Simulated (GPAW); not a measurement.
## SrTe (Fm-3m): G0W0 with GPAW, start to end

Wanted: ground state, empty states, screening and self-energy for SrTe (Fm-3m).

Main program and level: GPAW 26.7.0; PBE and many-body steps on it, plane waves.

Report form: the programs' logs are mostly left out.

## Step 1: Set-up

The structure is cubic, space group Fm-3m (No. 225). Conventional cell: a = 6.712 Å, b = 6.712 Å, c = 6.712 Å, α = 90.00°, β = 90.00°, γ = 90.00°. Nearest to Sr lie 6 Te at 3.36 Å. Nearest to Te lie 6 Sr at 3.36 Å. Farther neighbours and most contacts between anions are not listed.

The cell and positions are those that the Materials Project relaxed with its own functionals (PBE, PBE+U or r2SCAN), kept fixed. Spin-orbit coupling is left out unless a step names it.

## Step 2: Ground state

This step: GPAW 26.7.0; DFT, PBE, plane waves, PAW.

The ground-state density comes first.

run.py

```python
import json
import numpy as np
from gpaw.mpi import world
from ase import Atoms
from gpaw import GPAW, PW, FermiDirac

atoms = Atoms(['Sr', 'Te'],
    cell=[[0.0000000000, 3.3558353104, 3.3558353104],
      [3.3558353104, 0.0000000000, 3.3558353104],
      [3.3558353104, 3.3558353104, 0.0000000000]],
    scaled_positions=[[0.0000000000, 0.0000000000, 0.0000000000],
      [0.5000000000, 0.5000000000, 0.5000000000]],
    pbc=(True, True, True))
calc = GPAW(mode=PW(450),
    xc='PBE',
    kpts={'size': (6, 6, 6), 'gamma': True},
    occupations=FermiDirac(0.001),
    nbands=-7,
    convergence={'density': 1e-6, 'bands': -3},
    maxiter=100,
    txt='gs.txt')
atoms.calc = calc
res = {'energy': atoms.get_potential_energy()}
kpts = calc.get_ibz_k_points()
res['kpts'] = kpts
res['eigenvalues'] = [calc.get_eigenvalues(kpt=k) for k in range(len(kpts))]
res['n_electrons'] = calc.get_number_of_electrons()
calc.write('gs.gpw')

if world.rank == 0:
    with open('result.json', 'w') as f:
        json.dump(res, f, default=lambda x: x.tolist())
```

The run is started by

```
$ mpirun -n 4 gpaw python run.py
```

It took 5.4 s on 4 MPI ranks of Arm Neoverse V1, shared host; peak memory 0.63 GiB; 21 s of CPU time.

Numbers from this step:

```
total energy               : -8.353 eV
gap                        : 1.793 eV
k of the valence top       : 0, 0, 0
k of the conduction bottom : 0.5, 0.5, 0
least direct gap           : 2.514 eV
```

The gap is indirect, with the least direct gap 0.72 eV higher.

## Step 3: Empty states on the mesh, 4×4×4 mesh, 357 bands

The sums over transitions need many empty states on a uniform mesh; this step solves for them.

run.py

```python
import json
import numpy as np
from gpaw.mpi import world
from gpaw import GPAW

calc = GPAW('gs.gpw').fixed_density(kpts={'size': (4, 4, 4), 'gamma': True},
    parallel={'domain': 1, 'band': 1},
    txt='nscf.txt')
calc.diagonalize_full_hamiltonian(nbands=357)
calc.write('full.gpw', mode='all')
res = {}
kpts = calc.get_ibz_k_points()
res['kpts'] = kpts
res['eigenvalues'] = [calc.get_eigenvalues(kpt=k) for k in range(len(kpts))]
res['n_electrons'] = calc.get_number_of_electrons()

if world.rank == 0:
    with open('result.json', 'w') as f:
        json.dump(res, f, default=lambda x: x.tolist())
```

The run is started by

```
$ mpirun -n 4 gpaw python run.py
```

Wall time 14 s (4 MPI ranks); peak memory 1.5 GiB.

Numbers from this step:

```yaml
gap: 1.793 eV
k_of_the_valence_top: 0, 0, 0
k_of_the_conduction_bottom: 0.5, 0.5, 0
least_direct_gap: 2.514 eV
k_points_computed: 8
lowest_point_of_the_top_converged_band_above_the_valence_top: 150.6131 eV
```

On this mesh the gap is 1.793 eV.

## Step 4: Screening and self-energy, 4×4×4 mesh, 161 bands, screening to 96 eV

Now the one-shot GW correction: screening in the RPA, then the self-energy of the levels asked for.

This step: G0W0 on PBE, plane waves, PAW.

run.py

```python
import json
import numpy as np
from gpaw.mpi import world
from gpaw.response.g0w0 import G0W0

gw = G0W0('full.gpw',
    filename='gw',
    kpts=[0, 5],
    bands=(6, 10),
    ecut=96,
    nbands=161,
    integrate_gamma='WS',
    ppa=True)
gw.calculate()
res = {mode: {k: v for k, v in r.items() if k != 'sigma_eskwn'}
       for mode, r in gw.all_results.items()}

if world.rank == 0:
    with open('result.json', 'w') as f:
        json.dump(res, f, default=lambda x: x.tolist())
```

The run is started by

```
$ mpirun -n 4 gpaw python run.py
```

The job ended after 42 s (4 MPI ranks; peak memory 1.2 GiB; 2.8 min of CPU time).

This step gave:

| Property | Result |
| --- | --- |
| G0W0 gap on the points computed | 2.879 eV |
| least direct G0W0 gap on the computed points | 3.715 eV |
| Z at the valence top | 0.8039 |
| Z at the conduction bottom | 0.8167 |
| starting gap on the mesh | 1.793 eV |
| k of the valence top | 0, 0, 0 |
| k of the conduction bottom | 0.5, 0.5, 0 |

The gap on the mesh goes from 1.79 eV to 2.88 eV, a correction of +1.09 eV.

Limits: finite bands, cutoff and mesh; no spin-orbit coupling. v1 is the top filled band, c1 the lowest empty one. Levels before and after the correction, in eV, zero at the valence-band top of each column:

```
           conduction bottom  valence top
Kohn-Sham               1.79         0.00
     G0W0               2.88         0.00
```

|  | level | energy (eV) |
| --- | --- | --- |
| Kohn-Sham | Γ v2-v1 | 0.000 |
| Kohn-Sham | Γ c1 | 2.770 |
| Kohn-Sham | Γ c2 | 3.334 |
| Kohn-Sham | (0.5 0.5 0) v2-v1 | -0.721 |
| Kohn-Sham | (0.5 0.5 0) c1 | 1.793 |
| Kohn-Sham | (0.5 0.5 0) c2 | 3.839 |
| G0W0 | Γ v2-v1 | 0.000 |
| G0W0 | Γ c1 | 3.886 |
| G0W0 | Γ c2 | 4.715 |
| G0W0 | (0.5 0.5 0) v2-v1 | -0.837 |
| G0W0 | (0.5 0.5 0) c1 | 2.879 |
| G0W0 | (0.5 0.5 0) c2 | 4.909 |

## Step 5: Where the time went

Times are wall times on 4 MPI ranks of Arm Neoverse V1, shared host, good to a factor of about two.

```
                     step   time  share  memory (GiB)
             ground state  5.4 s    9 %          0.63
 empty states on the mesh   14 s   23 %           1.5
screening and self-energy   42 s   68 %           1.2
```

## Step 6: Outcome

```yaml
pbe_gap: 1.79 eV, indirect
g0w0_gap_on_the_mesh: 2.88 eV
gw_settings: 4×4×4 mesh, 161 bands, screening to 96 eV, Godby-Needs plasmon pole
known_limits: not at the basis limit; no spin-orbit coupling
```

**Reading.** G0W0 moves the gap on the mesh from 1.79 eV to 2.88 eV (+1.09 eV), with Z of 0.80 and 0.82 at the edges. Only 2 of the mesh's irreducible points were corrected, so a valley elsewhere could overtake. The dearest step here is «screening and self-energy». Bands and cutoff are finite, so the gap is not at the basis limit. The miss can reach some tenths of an eV and take either sign; the mesh is an error of its own. These stock PAW sets were not made for GW; the filled d or f shell of Te lies in the frozen core, which bears on start and correction. In the G0W0 run levels were corrected at 2 k points alone, so a gap called «on the mesh» is the least over those, and an edge elsewhere would be missed. The many-body steps are scalar-relativistic: spin-orbit coupling is not in them.

[Paths, hosts, dates, memory and timing lines, banners, echoed tables and standing remarks are left out of the program output.]

[Logs are printed without paths, hosts, clocks, repeated set-up lines and the standing remarks that a program may print on its own settings, such as how far it seeks lower states.]

[Runs of the session that timed out or met a known fault of the program may be left out.]

[Hosts, paths, dates, database ids (printed as entryN), source tags and the programs' standing remarks are cut or masked in the printed files.]
